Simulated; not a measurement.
**Gd2Ti2O7: checking a spin model with pencil and paper**

Task: from a short table of exchange couplings for Gd2Ti2O7, derive the molecular field and what follows from it.

Main program and level: unnamed code; PBEsol with U = 6 eV on Gd f and U = 3 eV on Ti d; plane-wave spin-polarised DFT, collinear, default PAW files, exchange couplings from one run's states.

Experimental background.

“Transition to Long Range Magnetic Order in the Highly Frustrated Insulating Pyrochlore Antiferromagnet Gd2Ti2O7” (1999, arxiv:cond-mat/9906043) reports for Gd2Ti2O7, cubic pyrochlore, by quasiadiabatic calorimetry (polycrystalline pellet): ordering temperature (transition to long range magnetic order, heat capacity maximum) 0.97 K [strongly frustrated; short range order persists far above the transition].

In doubt: couplings from runs with rigid moments are approximate, which bears on exchange couplings and what follows from them.

### 1. The structure

Symmetry: Fd-3m, No. 227, cubic system. The conventional cell has a = 10.187 Å, b = 10.187 Å, c = 10.187 Å, α = 90.00°, β = 90.00°, γ = 90.00°. Nearest to Gd lie 8 O at 2.21 to 2.51 Å. Nearest to Ti lie 6 O at 1.97 Å. Nearest to O lie 4 Gd at 2.21 Å. Nearest to O lie 2 Ti at 1.97 Å and 2 Gd at 2.51 Å. Farther neighbours and most contacts between anions are not listed.

### 2. The couplings

input.yaml

```yaml
crystal:
  lattice:
    - [0.0, 5.09341115, 5.09341115]
    - [5.09341115, 0.0, 5.09341115]
    - [5.09341115, 5.09341115, 0.0]
  atoms:
    - { symbol: Gd, position: [0.125, 0.125, 0.625], spin: 6.8 }
    - { symbol: Gd, position: [0.125, 0.625, 0.125], spin: -6.8 }
    - { symbol: Gd, position: [0.625, 0.125, 0.125], spin: -6.8 }
    - { symbol: Gd, position: [0.125, 0.125, 0.125], spin: 6.8 }
    - { symbol: Ti, position: [0.625, 0.625, 0.125] }
    - { symbol: Ti, position: [0.625, 0.125, 0.625] }
    - { symbol: Ti, position: [0.125, 0.625, 0.625] }
    - { symbol: Ti, position: [0.625, 0.625, 0.625] }
    - { symbol: O, position: [0.25, 0.25, 0.25] }
    - { symbol: O, position: [0.0, 0.0, 0.0] }
    - { symbol: O, position: [0.54713289, 0.95286711, 0.54713289] }
    - { symbol: O, position: [0.29713289, 0.70286711, 0.29713289] }
    - { symbol: O, position: [0.54713289, 0.54713289, 0.95286711] }
    - { symbol: O, position: [0.95286711, 0.54713289, 0.54713289] }
    - { symbol: O, position: [0.54713289, 0.95286711, 0.95286711] }
    - { symbol: O, position: [0.95286711, 0.95286711, 0.54713289] }
    - { symbol: O, position: [0.95286711, 0.54713289, 0.95286711] }
    - { symbol: O, position: [0.70286711, 0.29713289, 0.29713289] }
    - { symbol: O, position: [0.29713289, 0.70286711, 0.70286711] }
    - { symbol: O, position: [0.70286711, 0.29713289, 0.70286711] }
    - { symbol: O, position: [0.29713289, 0.29713289, 0.70286711] }
    - { symbol: O, position: [0.70286711, 0.70286711, 0.29713289] }
magnetization:
  spin_polarized: true
kpoints:
  mp_grid: { grid: [4, 4, 4] }
  band_path:
    path:
      - [0.0, 0.0, 0.0]
      - [0.5, 0.0, 0.0]
      - [0.5, 0.5, 0.0]
      - [0.0, 0.0, 0.0]
      - [0.0, 0.0, 0.5]
      - [0.5, 0.5, 0.5]
      - [0.0, 0.5, 0.0]
    npoints: 11
hamiltonian:
  xc: pbesol
  hubbard:
    sites:
      - { species: Gd, l: f, u_eff: 6.0, starting_ns: occupation_matrices }
      - { species: Ti, l: d, u_eff: 3.0, starting_ns: occupation_matrices }
    projectors: ortho-atomic
scf:
  occupations: { method: fermi_dirac, width: 0.1 }
  lower_state_search: "off"
output:
  write_bands: true
  eigenstates:
    nscf_kmesh: { grid: [4, 4, 4] }
    top_band: c306
    exchange_couplings: { magnetic: [{ species: Gd }] }
checkpoint:
  read: ground.run
```

The run is started by

```console
> dft run input.yaml --threads 32 --pin off --max-ram 92160MiB --backend cuda --events-out ev --progress --plain --runs-dir out --max-vram 78GiB
```

Numbers of over 12 decimals in the logs are rounded to 6 here.

The program printed:

```text
[...]
k-point 35 ↓: bands = ["-46.1041", "-46.1008", "-46.0985", "-46.0982", "-32.1922", "-32.1628", "-29.1291", "-29.1282", "-22.5065", "-22.4779", "-22.4769", "-22.4488", "-22.4386", "-22.4324", "-22.4314", "-22.4307", "-22.4301", "-22.3902", "-22.3891", "-22.3877", "-10.9410", "-9.8959", "-9.7846", "-9.7833", "-9.7177", "-9.4831", "-8.7346", "-8.0832", "-7.7857", "-7.7369", "-7.7368", "-7.6831", "-5.9422", "-5.9312",  [...]
Occupation matrices written to <dir>
[key lines of the parts left out:]
SCF converged after 18 iterations
```

The job ended after 59 s (1 × NVIDIA GB200 with 32 threads of Arm Neoverse V2, shared host; peak memory 8.1 GiB).

This run about the antiferromagnetic state, at constrained moments, gave the couplings below. The convention is E = −Σ J_ij e_i·e_j over ordered pairs of unit vectors, so every pair counts twice and J > 0 favours parallel moments. The Gd atoms that carry the moments see the same couplings, so one of them stands for all; s is +1 for neighbours whose moment is parallel in this state and −1 for opposed ones.

| distance (Å) | neighbours z | s | J (meV) |
| --- | --- | --- | --- |
| 3.60 | 4 | -1 | -0.125 |
| 3.60 | 2 | +1 | -0.0498 |
| 6.24 | 8 | -1 | 0.00063 |
| 6.24 | 4 | +1 | 0.00069 |
| 7.20 | 6 | +1 | -0.00528 |
| 7.20 | 6 | +1 | 0.00109 |

Shells beyond 7.20 Å are left out: from this cut on the running sum stays, over the next shells, within 2.5 % of the sum out to 8.1 Å, so closeness to the program's value is partly built in; the exercise shows the formula.

### 3. The molecular field

In mean field each spin sees h = 2 J₀ m along its own direction, with J₀ = Σ z s J (the 2 comes from counting each pair twice). For classical unit spins m = coth x − 1/x with x = h/k_BT, which is x/3 for small x, so order sets in at k_BT = 2 J₀/3.

| distance (Å) | z × s × J | term (meV) | running J₀ (meV) | 2 J₀/3k_B (K) |
| --- | --- | --- | --- | --- |
| 3.60 | 4 × (-1) × (-0.125) | 0.5 | 0.5 | 3.87 |
| 3.60 | 2 × (+1) × (-0.0498) | -0.0996 | 0.400 | 3.10 |
| 6.24 | 8 × (-1) × (0.00063) | -0.00504 | 0.395 | 3.06 |
| 6.24 | 4 × (+1) × (0.00069) | 0.00276 | 0.398 | 3.08 |
| 7.20 | 6 × (+1) × (-0.00528) | -0.0317 | 0.366 | 2.84 |
| 7.20 | 6 × (+1) × (0.00109) | 0.00654 | 0.373 | 2.89 |

With k_B = 0.08617 meV/K: T = 2 × 0.3730 / (3 × 0.08617) = 2.89 K. The program, summing all shells, gives 2.89 K.

### 4. Summary of results

| Quantity | Value |
| --- | --- |
| J₀ from the table | 0.373 meV |
| mean-field temperature by hand | 2.89 K |
| mean-field temperature of the program | 2.89 K |

In words: The table gives J₀ = 0.373 meV and a mean-field temperature of 2.89 K, 0.019 % from the program's value. Summed by distance, the neighbours at 3.60 Å support the order most, with 0.400 meV. The negative terms, 3 of 6, work against the order and lower J₀ by 0.136 meV together. Fluctuations lower the estimate: 1.04 K by Tyablikov, against 2.89 K in mean field.

What this leaves open: The temperatures are classical; the common factor (S+1)/S = 1.3 would raise each of them and widen every miss. In sibling runs with other settings (the kind of rotation, the Hubbard U, the functional and Hund's J; 6 of 6 at rigid moments) this order is in none of them the lowest by its couplings. This exercise is set only for crystals whose listed pairs give the program's mean-field value within 4 %, so that agreement is no test of the method. Temperatures are for classical spins of fixed length. Couplings of f moments are uncertain: rigid ones can be several times the constrained ones, and both can miss. The cell is a computed entry of a database, at its computed volume; whether it is the phase that this substance takes at low temperature was not checked, so the results belong to this structure alone. The program's own search for lower states was off in the run that this rests on. The 4f shell is half filled, so it carries no orbital moment to first order.

Computed beside measured:

| quantity | measured | mean field, by hand | Tyablikov |
| --- | --- | --- | --- |
| ordering temperature (K) | 0.97 | 2.9 (+197.5 %) | 1.0 (+7.4 %) |

Measured values from arxiv:cond-mat/9906043 (1999).

**Verdict.** For the ordering temperature, of the levels listed nearest comes Tyablikov (+7.4 %) and farthest mean field, by hand (+197.5 %). No cell relaxation is part of this session.

[Logs and program files are shortened in this print: banners, set-up blocks, solver, clock and traceback lines can be left out without a mark of their own.]

[Logs are printed without paths, hosts, clocks, repeated set-up lines and the standing remarks that a program may print on its own settings, such as how far it seeks lower states.]

[Hosts, paths, dates, database ids (printed as entryN), source tags and the programs' standing remarks are cut or masked in the printed files.]

[Where a cell is said to come from a database of computed structures, the database is the Materials Project.]
